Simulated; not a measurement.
# I4/m (COD entry) Ti5Te4, size series (36 atoms): support functions against a reference, part 2 of 2

Wanted: errors and times of a linear-scaling basis for I4/m (COD entry) Ti5Te4, size series (36 atoms). A setting counts as converged where the r.m.s. difference of forces stays under 1 % of the r.m.s. force.

Kohn-Sham DFT, PBE, PAW (set soft_2), plane waves.

The cell: 20 Ti and 16 Te. The main run has no spin polarisation. The levels lack spin–orbit coupling.

So far. Step 12 (Support functions medium, radius 6.19 Å): Forces differ from the reference by 0.23 meV/Å r.m.s., 0.048 % of their size, well within a tolerance of 1 %; the energy by +0.12 meV/atom. It took 17 times the reference's time (shared host, so rough). The two runs also began from different starting densities, which bears on cycles and time.

## (15) The first run in detail (continued)

The levels nearest the highest filled one (over half full), pooled over k-points and spins:

| level less the highest filled one (eV) | occupation |
| --- | --- |
| -0.408 | 2 |
| -0.367 | 2 |
| -0.211 | 2 |
| -0.0123 | 1.30 |
| -0.0031 | 1.10 |
| 0 | 1.03 |
| 0.005 | 0.919 |
| 0.0221 | 0.558 |
| 0.0256 | 0.493 |
| 0.0436 | 0.232 |
| 0.0439 | 0.229 |
| 0.0645 | 0.074 |

Valence density in the ab plane at fractional z = 0.002, with atoms of Ti and Te within 0.2 Å of it. It is the smooth field of the valence electrons, not physical close to the nuclei.

Ten steps, logarithmic in the rise over the least value, from '0' (0 e/Å³) to '9' (15 e/Å³), each cell a mean:
```
87411234432100000136897421258
54211112221000000247998421135
11111111100000000135786321111
22221100000000000123443211111
34432110000001111122221111112
68863211011111112443211000123
79984211222111125886310000123
68863223676311136887410000123
34432225888521125776310000012
12211125787521112332110000001
00000012555211111111111000000
00000011121111111111111000000
00000011111111111123321000000
00000001111211111257752101111
21000001135542111378874112222
32100001268874211368863123566
63100001268874211134431125899
63210001146753111111111125899
42110011122321111100001123576
22111112222110000000000112333
11111234432110000000000111122
32112357874210000000111111122
76312369985210000011222111246
87422358874210000123554221368
```
Columns run along a (10.2 Å), rows up along b (10.2 Å). Atoms in or near the plane, at fractional coordinates: Ti at (0.00, 0.00), Ti at (0.32, 0.62), Ti at (0.68, 0.38), Ti at (0.38, 0.32), Ti at (0.62, 0.68), Te at (0.06, 0.72), Te at (0.95, 0.28), Te at (0.28, 0.05), Te at (0.72, 0.94).

Electrostatic potential energy in the ab plane at fractional z = 0.002, with atoms of Ti and Te within 0.2 Å of it. With pseudopotentials it is smooth inside the atoms' cores, unlike the true potential.

Values in eV, 13 rows by 16 columns, each cell a mean:
```
-18   1  12   6   1   5  14  16  16  11   3  31  13   4   7 -14
  8  11  14  15  15  15  16  16  16  13   0  11   2   9  14  11
  1   3   5  14  15  15  15  15  13   8   6   8  12  15  14   9
 22  29   0  10   5   1  10  13   3 -19 -20   2  14  16  14   1
  2   4   4   5 -19 -23  -6  12   4 -19 -19   2  14  16  16   9
 14  13  14   9 -11 -16   1  15  14   9   8  13  15  16  16  16
 16  16  16  14  12  11  14  16  17  14   8   7  12  15  16  16
 13  16  16  15  12   4   1  11  15   5 -19 -20   1  13  12  10
  1  13  16  15   6 -20 -23  -6  12   5 -18 -19   2   6   4  12
  0  12  16  15   9 -11 -16   1  13  13   8   8  12   4  14  29
  6  14  15  12   8   8  10  13  15  15  15  16  15  12   3   1
  4  11  11   0  14   2  10  16  16  16  16  15  14  14  12   5
-22  -3   8   3  29   9   7  16  16  15   6   1   2  11   5 -20
```
Columns run along a (10.2 Å; values clipped at the 3rd and 97th percentile), rows up along b (10.2 Å). Atoms in or near the plane, at fractional coordinates: Ti at (0.00, 0.00), Ti at (0.32, 0.62), Ti at (0.68, 0.38), Ti at (0.38, 0.32), Ti at (0.62, 0.68), Te at (0.06, 0.72), Te at (0.95, 0.28), Te at (0.28, 0.05), Te at (0.72, 0.94).

Within 0.4 eV of the Fermi level the largest share is Ti d (94 % of the projected weight).

## (16) Structure statistics

Bonds and neighbours are counted at the geometry of the runs.

Density 6.39 g/cm³, 21.65 Å³ an atom.

g(r), total and by pair (bins of 0.2 Å):

| r (Å) | total | Ti-Ti | Ti-Te | Te-Te |
| --- | --- | --- | --- | --- |
| 2.60 | 0.40 | 0.00 | 0.81 | 0.00 |
| 2.80 | 5.12 | 1.52 | 9.43 | 0.00 |
| 3.00 | 2.12 | 4.37 | 1.56 | 0.00 |
| 3.20 | 0.66 | 2.12 | 0.00 | 0.00 |
| 3.40 | 0.53 | 1.70 | 0.00 | 0.00 |
| 3.60 | 0.40 | 0.73 | 0.00 | 0.90 |
| 3.80 | 1.93 | 1.84 | 0.00 | 6.90 |
| 4.00 | 0.33 | 0.10 | 0.00 | 1.49 |
| 4.20 | 0.35 | 0.00 | 0.00 | 1.79 |
| 4.40 | 0.62 | 0.31 | 0.49 | 1.39 |
| 4.60 | 0.90 | 0.30 | 1.36 | 0.68 |
| 4.80 | 1.05 | 0.59 | 1.67 | 0.21 |
| 5.00 | 1.12 | 2.32 | 0.84 | 0.00 |
| 5.20 | 1.98 | 1.90 | 2.81 | 0.00 |
| 5.40 | 0.55 | 0.05 | 0.94 | 0.33 |
| 5.60 | 0.58 | 0.00 | 0.30 | 2.17 |
| 5.80 | 1.25 | 0.45 | 1.98 | 0.65 |
| 6.00 | 1.27 | 1.02 | 1.56 | 0.95 |
| 6.20 | 0.76 | 1.89 | 0.33 | 0.06 |
| 6.40 | 1.60 | 1.79 | 1.84 | 0.69 |
| 6.60 | 0.53 | 0.00 | 0.32 | 1.90 |
| 6.80 | 0.91 | 0.20 | 1.29 | 1.04 |
| 7.00 | 0.65 | 0.75 | 0.34 | 1.23 |
| 7.20 | 0.37 | 0.33 | 0.42 | 0.28 |
| 7.40 | 1.92 | 2.60 | 1.34 | 2.29 |
| 7.60 | 1.05 | 1.06 | 0.87 | 1.48 |
| 7.80 | 0.89 | 0.63 | 1.00 | 1.01 |

The surroundings of Te13, which bears the longest force, nearest first, numbered as they follow in the input and with coordinates relative to it.

| atom | x | y | z | distance (Å) | Fx | Fy | Fz (eV/Å) |
| --- | --- | --- | --- | --- | --- | --- | --- |
| Te13 | 0.00 | 0.00 | 0.00 | 0.00 | 0.51 | 0.76 | -1.27 |
| Ti8 | -0.88 | -1.72 | 1.81 | 2.65 | -0.76 | -0.66 | 0.10 |
| Ti10 | -1.56 | 1.28 | 1.83 | 2.73 | -0.22 | 0.68 | -0.37 |
| Ti26 | -0.92 | -1.80 | -2.01 | 2.86 | -0.03 | 0.16 | 0.33 |
| Ti28 | -1.61 | 1.35 | -1.96 | 2.87 | 0.52 | -0.38 | -0.22 |
| Ti1 | -2.83 | -0.52 | -0.09 | 2.88 | -0.11 | -0.31 | -0.01 |
| Ti5 | 1.03 | 2.69 | -0.12 | 2.88 | -0.09 | -0.17 | 0.29 |
| Te16 | 1.59 | -2.68 | 1.76 | 3.58 | 0.95 | -0.58 | 0.59 |
| Te31 | 0.02 | 0.06 | 3.65 | 3.65 | 0.40 | -0.05 | 0.77 |
| Te15 | 2.87 | 1.69 | 1.66 | 3.72 | -0.12 | 0.06 | 0.96 |
| Te34 | 1.65 | -2.80 | -1.92 | 3.77 | 0.40 | 0.74 | -0.57 |

## (17) Summary of results

```yaml
free_energy_per_atom: -4491.5662 eV/atom
density: 6.39 g/cm³
pressure: 1.2 GPa
r_m_s_force_component: 0.4765 eV/Å
wall_time_of_the_11_dft_runs: 23 min
```

**Reading.** Against plane waves at 750 eV, the forces differ by 0.46 meV/Å (0.097 %) with support functions medium, and by 0.05 meV/Å in the closest run (support functions high). At 36 atoms the fastest of the runs at a preset level, support functions low, takes 2.7 times the time of plane waves, in 12 SCF cycles against 11. Differences between support functions and plane waves include what basis error the plane-wave run still has. As the radius goes from 4 to 6.19 Å, the force difference goes from 0.67 to 0.23 meV/Å (not steadily; the least is 0.22 at 4.95 Å), and the time from 58 s to 6.4 min.

9 levels are partly filled, by over 2 % (on the run's k-points): no clear gap opens at this level.

What to keep in mind: The geometry starts from published positions, was displaced at random and isn't relaxed at this level: its force components are 0.48 eV/Å r.m.s.

Wall times in the study that this comes from, which may hold more runs than are used here (Ti5Te4, 36 atoms, k-mesh 1×1×2), all on 4 threads of Arm Neoverse V2, shared host:

| run | level | cutoff | runs | wall time |
| --- | --- | --- | --- | --- |
| SCF and DOS | PBE | 420 eV | 1 | 18 s |
| SCF | PBE | 750 eV | 1 | 23 s |
| SCF | PBE, medium-accuracy support functions | 420 eV | 7 | 58 s to 6.4 min each |
| SCF | PBE, low-accuracy support functions | 420 eV | 1 | 60 s |
| SCF | PBE, high-accuracy support functions | 420 eV | 1 | 4.3 min |

[Logs are printed without paths, hosts, clocks, repeated set-up lines and the standing remarks that a program may print on its own settings, such as how far it seeks lower states.]

[Hosts, paths, dates, database ids (printed as entryN), source tags and the programs' standing remarks are cut or masked in the printed files.]
